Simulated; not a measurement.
# Bands by layer and vacuum level of monolayer TiClO

Wanted: the bands by layer, the work function or ionisation potential, and valence spectra of monolayer TiClO.

Calculated with an electronic-structure code; DFT, PBEsol, plane-wave PAW, default files, scalar-relativistic.

The database entry behind the starting cell differs from later determinations by our own check (old inner coordinates), so it need not match the best structure at ambient conditions.

**1. Set-up**

It takes space group Pmmn (No. 59, orthorhombic). Conventional cell: a = 3.380 Å, b = 3.790 Å, c = 8.030 Å, α = 90.00°, β = 90.00°, γ = 90.00°. Nearest to Ti lie 4 O at 1.95 to 2.26 Å and 2 Cl at 2.32 Å. Nearest to Cl lie 2 Ti at 2.32 Å. Nearest to O lie 4 Ti at 1.95 to 2.26 Å. Farther neighbours and most contacts between anions are not listed.

Structure file:

```cif
data_structure
_symmetry_space_group_name_H-M 'P 1'
_symmetry_Int_Tables_number 1
_cell_length_a 3.3800
_cell_length_b 3.7900
_cell_length_c 8.0300
_cell_angle_alpha 90.000
_cell_angle_beta 90.000
_cell_angle_gamma 90.000
_cell_volume 102.87
loop_
_atom_site_label
_atom_site_type_symbol
_atom_site_fract_x
_atom_site_fract_y
_atom_site_fract_z
_atom_site_occupancy
Ti1 Ti 0.50000 0.00000 0.87800 1
Ti2 Ti 0.00000 0.50000 0.12200 1
Cl3 Cl 0.00000 0.00000 0.68000 1
Cl4 Cl 0.50000 0.50000 0.32000 1
O5 O 0.00000 0.00000 0.06500 1
O6 O 0.50000 0.50000 0.93500 1
```

**2. The crystal that the slab is cut from**

The crystal itself, as given and without relaxation, is the reference for what the surface changes.

input.yaml

```yaml
crystal:
  lattice:
    - [3.38, 0.0, 0.0]
    - [0.0, 3.79, 0.0]
    - [0.0, 0.0, 8.03]
  atoms:
    - { symbol: Ti, position: [0.5, 0.0, 0.878] }
    - { symbol: Ti, position: [0.0, 0.5, 0.122] }
    - { symbol: Cl, position: [0.0, 0.0, 0.68] }
    - { symbol: Cl, position: [0.5, 0.5, 0.32] }
    - { symbol: O, position: [0.0, 0.0, 0.065] }
    - { symbol: O, position: [0.5, 0.5, 0.935] }
kpoints:
  mp_grid: { grid: [8, 6, 4] }
scf:
  occupations: { method: fermi_dirac, width: 0.02 }
  n_extra_bands: 4
hamiltonian:
  xc: pbesol
  pseudopotentials: { kind: paw }
output:
  forces: true
  stress: true
```

The run is started by

```sh
dft run input.yaml --threads 4 --pin off --max-ram 8192MiB --backend cpu --events-out ev --progress --plain --runs-dir out
```

Numbers of over 12 decimals in the logs are rounded to 6 here.

Log:

```text
scf.n_extra_bands = 4 over 25 filled bands (N_el = 50.0): the run solves 29 bands
Engine: dft, aarch64-unknown-linux-gnu
Pseudopotentials: kind: paw
Pseudopotential: Ti, paw, valence charge 12, recommended cutoff 420 eV (normal), Ti.paw
Pseudopotential: Cl, paw, valence charge 7, recommended cutoff 420 eV (normal), Cl.paw
Pseudopotential: O, paw, valence charge 6, recommended cutoff 420 eV (normal), O.paw
Functional definition: PBEsol
  exchange = pbesol_x
  correlation = pbesol_c
Crystal: 6 atoms, lattice volume = 102.866 Å³
Basis set: ecut = 420 eV, 2029 PW (Γ), exchange–correlation on 48×54×108 points (8 copies of the dense FFT grid, shifted against one another)
Bands: 29, of which v1, the nominal top of the filled ones, is band 25 counted from 1 (24 counted from 0)
Symmetry: 8 space group operations
Space group: Pmmn (ITA 59), of the structure as read, at distance tolerance 4.7e-5 Å
k-points: 60 of 192
Non-local potential: Ti, projectors of the file, l = 0: 3, l = 1: 2, l = 2: 3, l = 3: 1
Non-local potential: Cl, projectors of the file, l = 0: 2, l = 1: 2, l = 2: 2
Non-local potential: O, projectors of the file, l = 0: 2, l = 1: 2, l = 2: 1
PAW form: soft (Blöchl's): semilocal exchange-correlation on the pseudo side does not see the compensation charge
PAW frozen core: Ti, regenerated for the run's functional, and the local potential with it (the file was generated under x = pbe(κ = 0.804, μ = 0.219515), c = pbe(β = 0.066725))
PAW frozen core: Cl, regenerated for the run's functional, and the local potential with it (the file was generated under x = pbe(κ = 0.804, μ = 0.219515), c = pbe(β = 0.066725))
PAW frozen core: O, regenerated for the run's functional, and the local potential with it (the file was generated under x = pbe(κ = 0.804, μ = 0.219515), c = pbe(β = 0.066725))
PAW one-centre angular grid: Ti, 590 points (default); XC on 64 Gauss nodes
PAW one-centre angular grid: Cl, 110 points (default); XC on 64 Gauss nodes
PAW one-centre angular grid: O, 110 points (default); XC on 64 Gauss nodes
Initial density: superposition of atomic densities (neutral atoms: chi_scale 0, normalization atom), corrected by the library's trained network
Initial wavefunctions: pseudopotential atomic-orbital guess
Functional: x = pbesol(κ = 0.804, μ = 0.123457), c = pbesol(β = 0.046)
SCF iter   1: F=—  HF=-8199.673738 eV  |F-HF|=—  |Δ(HF+E_count)|=         —  Δρ=1.10e-2  dr2=9.59e-2  ethr=1.77e-3  ⟨swp⟩=5.8  Hψ=7523  notcnv=0
preconditioner: auto → LDOS  [metal: Δε(μ)=0.014 eV  Ē_g=8.889 eV  σ=0.020 eV  W_gap=0.18  n_scr=22 (ndim 8)  ℏωp=21.3 eV  f_vac=0.134  D(μ)=8.81/eV (n_scr^D=102)  β→1.0]
SCF iter   2: F=—  HF=-8199.653001 eV  |F-HF|=—  |Δ(HF+E_count)|=   2.07e-2  Δρ=4.87e-3  dr2=1.17e-2  ethr=1.92e-4  ⟨swp⟩=2.4  Hψ=3627  notcnv=0
SCF iter   3: F=—  HF=-8199.650123 eV  |F-HF|=—  |Δ(HF+E_count)|=   2.88e-3  Δρ=1.15e-3  dr2=1.42e-3  ethr=2.33e-5  ⟨swp⟩=2.1  Hψ=3366  notcnv=0
SCF iter   4: F=—  HF=-8199.649960 eV  |F-HF|=—  |Δ(HF+E_count)|=   1.63e-4  Δρ=4.54e-4  dr2=2.34e-4  ethr=2.85e-6  ⟨swp⟩=2.1  Hψ=2648  notcnv=0
SCF iter   5: F=—  HF=-8199.649906 eV  |F-HF|=—  |Δ(HF+E_count)|=   5.39e-5  Δρ=1.82e-4  dr2=2.78e-5  ethr=4.67e-7  ⟨swp⟩=2.1  Hψ=3093  notcnv=0
SCF iter   6: F=—  HF=-8199.649866 eV  |F-HF|=—  |Δ(HF+E_count)|=   3.94e-5  Δρ=6.43e-5  dr2=5.87e-6  ethr=5.57e-8  ⟨swp⟩=2.3  Hψ=2562  notcnv=0
SCF iter   7: F=—  HF=-8199.649865 eV  |F-HF|=—  |Δ(HF+E_count)|=   9.94e-7  Δρ=2.18e-5  dr2=7.20e-7  ethr=1.17e-8  ⟨swp⟩=2.1  Hψ=2317  notcnv=0
SCF iter   8: F=—  HF=-8199.649865 eV  |F-HF|=—  |Δ(HF+E_count)|=   5.04e-9  Δρ=9.26e-6  dr2=1.27e-7  ethr=1.44e-9  ⟨swp⟩=2.1  Hψ=2316  notcnv=0
SCF iter   9: F=-8199.649865 eV  HF=-8199.649865 eV  |F-HF|=1.15e-8  |Δ(HF+E_count)|=   1.33e-8  Δρ=3.81e-6  dr2=1.73e-8  ethr=2.00e-10  ⟨swp⟩=4.0  Hψ=5831  notcnv=0
SCF 1 converged in 9 iterations: F = -8199.649865 eV  dr2 = 1.73e-8
  greatest PAW one-centre occupation: 0.999 electrons in one spin orbital (limit 2), on the Ti atom at site 1 (counted from 0), in its partial waves of l = 0
SCF converged after 9 iterations
Free energy (F): -8199.649865 eV
Harris-Foulkes:  -8199.649865 eV  (|F-HF|=1.15e-8)
Internal energy: -8199.638331 eV  (E = F + TS)
E sigma→0 (E₀):  -8199.644098 eV
Entropy (-TS):   -0.011534 eV (-1.922 meV/atom)
Fermi energy:    8.200239 eV
--- Per-component energies (eV) ---
  E_band       = -524.760618
  E_kinetic    = 1215.872888
  E_local      = -5443.426236  (includes V_loc(G=0)·N_el)
  E_nonlocal   = 171.080759
  E_hartree    = 2304.480955
  E_xc         = -551.358814
  E_vxc        = -673.207298  (∫ρ·V_xc dr)
  E_paw        = -3631.692899  (= ΣΔE_a)
  E_vpaw       = -404.055140  (= ΣTr[D̂ρ^β])
  E_aug_tail   = 0.005366  (compensation charges beyond the density's cutoff)
  E_ewald      = -2265.106559
  E_core_change = 0.506209  (= ΣΔE_core)
  E_smearing   = -0.011534  (= −TS)
  E_closure    = -0.000000  (closes the sum)
  Σ components = -8199.649865   (vs F -8199.649865, Δ=0.00e0)
--- Forces (eV/Å), atoms counted from 1 ---
  atom   1  Ti     0.00000000     0.00000000     1.75833490
  atom   2  Ti     0.00000000     0.00000000    -1.75833490
  atom   3  Cl     0.00000000     0.00000000    -1.02138765
  atom   4  Cl     0.00000000     0.00000000     1.02138765
  atom   5  O      0.00000000     0.00000000    -0.27533067
  atom   6  O      0.00000000     0.00000000     0.27533067
  max |Σ_I F_I| component: 2.22e-16 eV/Å
--- Stress (GPa, compression-positive) ---
       -5.004752       0.000000       0.000000
        0.000000      -3.121952       0.000000
        0.000000       0.000000       2.548752
  P = ⅓ Tr σ = -1.8593 GPa (-18.593 kbar)
```

Wall time 2.4 s (4 threads of Arm Neoverse V2, shared host); peak memory 0.48 GiB; 9 s of CPU time.

This run has no spin polarisation, although Ti can carry a moment.

This step gave:

```yaml
free_energy: -8199.6499 eV
energy_at_zero_smearing: -8199.6441 eV
smearing_term_ts: 0.01153 eV
fermi_energy: 8.200 eV
symmetry_operations: 8
pressure: -1.859 GPa
```

Forces of up to 1.76 eV/Å remain, so this geometry is not at rest at this level. At -1.9 GPa the cell is away from the equilibrium volume of this level: left free, it would shrink.

(Continued in part 2 of 4.)

[Logs are printed without paths, hosts, clocks, repeated set-up lines and the standing remarks that a program may print on its own settings, such as how far it seeks lower states.]

[Hosts, paths, dates, database ids (printed as entryN), source tags and the programs' standing remarks are cut or masked in the printed files.]

[Maps of the electrostatic potential energy from the program leave out the sawtooth potential of an applied field or a dipole correction, so their vacuum need not be flat; work functions include it.]
